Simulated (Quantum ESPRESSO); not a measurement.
# YbS: which magnetic order is lowest

A self-consistent run ends on one state, which hangs on the start. Several orders of YbS are started in Quantum ESPRESSO and their energies compared.

Program: Quantum ESPRESSO 7.5. Level of theory: PBE with U = 4.8 eV on Yb f (atomic projectors); plane waves with SSSP 1.3 efficiency PBE potentials, no spin-orbit coupling. Results are calculated unless marked as measured.

The database entry behind the starting cell differs from later determinations by our own check (about 0.3 % short), so it need not match the best structure at ambient conditions.

### Step 1. Starting point

It takes space group Fm-3m (No. 225, cubic). Conventional cell: a = 5.677 Å, b = 5.677 Å, c = 5.677 Å, α = 90.00°, β = 90.00°, γ = 90.00°. Nearest to Yb lie 6 S at 2.84 Å. S has 6 Yb at 2.84 Å nearest. Farther neighbours and most contacts between anions are not listed.

Structure file:

```cif
data_structure
_symmetry_space_group_name_H-M 'P 1'
_symmetry_Int_Tables_number 1
_cell_length_a 4.0142
_cell_length_b 4.0142
_cell_length_c 4.0142
_cell_angle_alpha 60.000
_cell_angle_beta 60.000
_cell_angle_gamma 60.000
_cell_volume 45.74
loop_
_atom_site_label
_atom_site_type_symbol
_atom_site_fract_x
_atom_site_fract_y
_atom_site_fract_z
_atom_site_occupancy
Yb1 Yb 0.50000 0.50000 0.50000 1
S2 S 0.00000 0.00000 0.00000 1
```

The cell comes from the Crystallography Open Database.

### Step 2. Run 1, typed as ferro +

The signs are those of the starting moments on the seeded atoms, the atoms that are given a moment.

pw.in reads:

```
&CONTROL
  calculation = 'scf'
  prefix = 'pwscf'
  outdir = './tmp'
  pseudo_dir = './pseudo'
  disk_io = 'nowf'
  tprnfor = .true.
  tstress = .true.
/
&SYSTEM
  ibrav = 0
  nat = 2
  ntyp = 2
  ecutwfc = 50
  ecutrho = 400
  nbnd = 22
  occupations = 'smearing'
  smearing = 'fd'
  degauss = 0.00734986
  nspin = 2
  starting_magnetization(1) = 0.0417
  starting_magnetization(2) = 0
/
&ELECTRONS
  conv_thr = 4d-09
  electron_maxstep = 150
  mixing_beta = 0.3
/
ATOMIC_SPECIES
Yb    173.0540 Yb.paw.z_24.atompaw.wentzcovitch.v1.2.upf
S      32.0600 s_pbe_v1.4.uspp.F.UPF
CELL_PARAMETERS bohr
   0.0000000000    5.3639876048    5.3639876048
   5.3639876048    0.0000000000    5.3639876048
   5.3639876048    5.3639876048    0.0000000000
ATOMIC_POSITIONS crystal
Yb      0.5000000000    0.5000000000    0.5000000000
S       0.0000000000    0.0000000000    0.0000000000
K_POINTS automatic
6 6 6 0 0 0
HUBBARD {atomic}
U Yb-4f 4.8000
```

Launch:

```console
$ OMP_NUM_THREADS=1 mpirun -n 2 pw.x -nk 2 -in pw.in > pw.out
```

Output:

```text
Program PWSCF v.7.5 starts

     file Yb.paw.z_24.atompaw.wentzcovitch.v1.2.upf: wavefunction(s)  6S 0P 5D 0D 4F 0F renormalized
     Message from routine setup:
     using ibrav=0 with symmetry is DISCOURAGED, use correct ibrav instead

     K-points division:     npool     =       2
     Subspace diagonalization in iterative solution of the eigenvalue problem:

     G-vector sticks info
     --------------------
     sticks:   dense  smooth     PW     G-vecs:    dense   smooth      PW
     Sum        1585     793    241                41655    14649    2445

     Using Slab Decomposition

     bravais-lattice index     =            0
     lattice parameter (alat)  =       7.5858  a.u.
     unit-cell volume          =     308.6692 (a.u.)^3
     number of atoms/cell      =            2
     number of atomic types    =            2
     number of electrons       =        30.00
     number of Kohn-Sham states=           22
     kinetic-energy cutoff     =      50.0000  Ry
     charge density cutoff     =     400.0000  Ry
     scf convergence threshold =      4.0E-09
     mixing beta               =       0.3000
     number of iterations used =            8  plain     mixing
     Exchange-correlation=  SLA  PW   PBX  PBC
                           (   1   4   3   4   0   0   0)
     Hubbard projectors: atomic
     Hubbard parameters of DFT+U (Dudarev formulation) in eV:
     U(Yb-4f) =  4.8000

     Internal variables: lda_plus_u =T, lda_plus_u_kind = 0

     Internal variables: orbital_resolved =F, hub_pot_fix =F, apply_U = F

     celldm(1)=   7.585824  celldm(2)=   0.000000  celldm(3)=   0.000000
     celldm(4)=   0.000000  celldm(5)=   0.000000  celldm(6)=   0.000000

     crystal axes: (cart. coord. in units of alat)
               a(1) = (   0.000000   0.707107   0.707107 )
               a(2) = (   0.707107   0.000000   0.707107 )
               a(3) = (   0.707107   0.707107   0.000000 )

     reciprocal axes: (cart. coord. in units 2 pi/alat)
               b(1) = ( -0.707107  0.707107  0.707107 )
               b(2) = (  0.707107 -0.707107  0.707107 )
               b(3) = (  0.707107  0.707107 -0.707107 )

     PseudoPot. # 1 for Yb read from file:
     Yb.paw.z_24.atompaw.wentzcovitch.v1.2.upf
     Pseudo is Projector augmented-wave + core cor, Zval = 24.0
     Generated using ATOMPAW code
     Shape of augmentation charge: BESSEL
     Using radial grid of 1117 points,  8 beta functions with:
                l(1) =   0
                l(2) =   0
                l(3) =   1
                l(4) =   1
                l(5) =   2
                l(6) =   2
                l(7) =   3
                l(8) =   3
     Q(r) pseudized with 0 coefficients

     PseudoPot. # 2 for S  read from file:
     s_pbe_v1.4.uspp.F.UPF
     Pseudo is Ultrasoft + core correction, Zval =  6.0
     Generated by new atomic code, or converted to UPF format
     Using radial grid of  907 points,  6 beta functions with:
                l(1) =   0
                l(2) =   0
                l(3) =   1
                l(4) =   1
                l(5) =   2
                l(6) =   2
     Q(r) pseudized with  8 coefficients,  rinner =    1.300   1.300   1.300
                                                       1.300   1.300

     atomic species   valence    mass     pseudopotential
     Yb               24.00   173.05400     Yb( 1.00)
     S                 6.00    32.06000     S ( 1.00)

     Starting magnetic structure
     atomic species   magnetization
     Yb              0.042
     S               0.000

     48 Sym. Ops., with inversion, found

   Cartesian axes

     site n.     atom                  positions (alat units)
         1        Yb     tau(   1) = (   0.7071068   0.7071068   0.7071068  )
         2        S      tau(   2) = (   0.0000000   0.0000000   0.0000000  )

     number of k points=    16  Fermi-Dirac smearing, width (Ry)=  0.0073
                       cart. coord. in units 2pi/alat
        k(    1) = (   0.0000000   0.0000000   0.0000000), wk =   0.0046296
        k(    2) = (   0.1178511   0.1178511  -0.1178511), wk =   0.0370370
        k(    3) = (   0.2357023   0.2357023  -0.2357023), wk =   0.0370370
        k(    4) = (  -0.3535534  -0.3535534   0.3535534), wk =   0.0185185
        k(    5) = (   0.2357023   0.0000000  -0.0000000), wk =   0.0277778
        [... 11 further k-points ...]

     Dense  grid:    41655 G-vectors     FFT dimensions: (  50,  50,  50)

     Smooth grid:    14649 G-vectors     FFT dimensions: (  36,  36,  36)

     Generating pointlists ...
     new r_m :   0.2917 (alat units)  2.2126 (a.u.) for type    1
     new r_m :   0.2917 (alat units)  2.2126 (a.u.) for type    2

     Initial potential from superposition of free atoms

     starting charge      29.9960, renormalised to      30.0000

     STARTING HUBBARD OCCUPATIONS:

     =================== HUBBARD OCCUPATIONS ===================
     ------------------------ ATOM    1 ------------------------
     Tr[ns(  1)] (up, down, total) =   7.00000  6.00000 13.00000
     Atomic magnetic moment for atom   1 =   1.00000
     [... lines left out ...]
     Number of occupied Hubbard levels =   13.0000

     Atomic wfc used for Hubbard projectors are NOT orthogonalized

     Starting wfcs are   36 randomized atomic wfcs
     Checking if some PAW data can be deallocated...

     Self-consistent Calculation

     iteration #  1     ecut=    50.00 Ry     beta= 0.30
     Davidson diagonalization with overlap
     ethr =  1.00E-02,  avg # of iterations =  7.1

     =================== HUBBARD OCCUPATIONS ===================
     ------------------------ ATOM    1 ------------------------
     Tr[ns(  1)] (up, down, total) =   7.01144  7.01044 14.02189
     Atomic magnetic moment for atom   1 =   0.00100
     [... lines left out ...]
     Number of occupied Hubbard levels =   14.0219

     total energy              =   -1035.34956346 Ry
     estimated scf accuracy    <       0.37448366 Ry

     total magnetization       =     0.00 Bohr mag/cell
     absolute magnetization    =     0.04 Bohr mag/cell

     iteration #  2     ecut=    50.00 Ry     beta= 0.30
     Davidson diagonalization with overlap
     ethr =  1.25E-03,  avg # of iterations =  2.4

     total energy              =   -1035.47443729 Ry
     estimated scf accuracy    <       0.02650527 Ry

     total magnetization       =     0.05 Bohr mag/cell
     absolute magnetization    =     0.09 Bohr mag/cell

     iteration #  3     ecut=    50.00 Ry     beta= 0.30
     Davidson diagonalization with overlap
     ethr =  8.84E-05,  avg # of iterations =  3.5

     total energy              =   -1035.48040034 Ry
     estimated scf accuracy    <       0.01213988 Ry

     total magnetization       =     0.01 Bohr mag/cell
     absolute magnetization    =     0.04 Bohr mag/cell

     [... further iterations left out ...]

     iteration # 10     ecut=    50.00 Ry     beta= 0.30
     Davidson diagonalization with overlap
     ethr =  3.95E-07,  avg # of iterations =  1.9

     total energy              =   -1035.48264690 Ry
     estimated scf accuracy    <       0.00002441 Ry

     total magnetization       =     0.00 Bohr mag/cell
     absolute magnetization    =     0.00 Bohr mag/cell

     iteration # 11     ecut=    50.00 Ry     beta= 0.30
     Davidson diagonalization with overlap
     ethr =  8.14E-08,  avg # of iterations =  1.9

     total energy              =   -1035.48264185 Ry
     estimated scf accuracy    <       0.00000901 Ry

     total magnetization       =     0.00 Bohr mag/cell
     absolute magnetization    =     0.00 Bohr mag/cell

     iteration # 12     ecut=    50.00 Ry     beta= 0.30
     Davidson diagonalization with overlap
     ethr =  3.00E-08,  avg # of iterations =  2.1

     total energy              =   -1035.48264402 Ry
     estimated scf accuracy    <       0.00000075 Ry

     total magnetization       =     0.00 Bohr mag/cell
     absolute magnetization    =     0.00 Bohr mag/cell

     iteration # 13     ecut=    50.00 Ry     beta= 0.30
     Davidson diagonalization with overlap
     ethr =  2.51E-09,  avg # of iterations =  3.0

     Magnetic moment per site  (integrated on atomic sphere of radius R)
     atom   1 (R=0.292)  charge= 21.7848  magn= -0.0000
     atom   2 (R=0.292)  charge=  5.2640  magn= -0.0000

     End of self-consistent calculation

     =================== HUBBARD OCCUPATIONS ===================
     ------------------------ ATOM    1 ------------------------
     Tr[ns(  1)] (up, down, total) =   6.94006  6.94006 13.88012
     Atomic magnetic moment for atom   1 =  -0.00000
     [... lines left out ...]
     Number of occupied Hubbard levels =   13.8801

     [... lines left out ...]
     the Fermi energy is    12.0025 ev

!    total energy              =   -1035.48264446 Ry
     estimated scf accuracy    <          3.4E-09 Ry
     smearing contrib. (-TS)   =      -0.00082524 Ry
     internal energy E=F+TS    =   -1035.48181922 Ry

     The total energy is F=E-TS. E is the sum of the following terms:
     one-electron contribution =    -391.43199196 Ry
     hartree contribution      =     179.63154948 Ry
     xc contribution           =     -47.05106216 Ry
     ewald contribution        =    -290.80778052 Ry
     Hubbard energy            =       0.02095516 Ry
     one-center paw contrib.   =    -485.84348922 Ry

     total magnetization       =    -0.00 Bohr mag/cell
     absolute magnetization    =     0.00 Bohr mag/cell

     convergence has been achieved in  13 iterations

     Forces acting on atoms (cartesian axes, Ry/au):

     atom    1 type  1   force =     0.00000000    0.00000000   -0.00000000
     atom    2 type  2   force =    -0.00000000    0.00000000   -0.00000000

     Total force =     0.000000     Total SCF correction =     0.000000

     Computing stress (Cartesian axis) and pressure

          total   stress  (Ry/bohr**3)                   (kbar)     P=        4.88
   0.00003316  -0.00000000  -0.00000000            4.88       -0.00       -0.00
  -0.00000000   0.00003316  -0.00000000           -0.00        4.88       -0.00
  -0.00000000  -0.00000000   0.00003316           -0.00       -0.00        4.88

=------------------------------------------------------------------------------=
   JOB DONE.
=------------------------------------------------------------------------------=
```

The job ended after 42 s (2 MPI ranks of Arm Neoverse V2, shared host; peak memory 0.46 GiB; 85 s of CPU time).

The spin moment in the atom's sphere vanishes on all atoms.

Read from the output:

* smearing term TS: 0.01123 eV
* pressure: 0.4878 GPa
* magnetization: 0 μB
* absolute magnetization: 0 μB
* final state: non-magnetic

(Continued in part 2 of 2.)

[Logs and program files are shortened in this print: banners, set-up blocks, solver, clock and traceback lines can be left out without a mark of their own.]

[Logs are printed without paths, hosts, clocks, repeated set-up lines and the standing remarks that a program may print on its own settings, such as how far it seeks lower states.]

[Hosts, paths, dates, database ids (printed as entryN), source tags and the programs' standing remarks are cut or masked in the printed files.]

[Where a cell is said to come from a database of computed structures, the database is the Materials Project.]
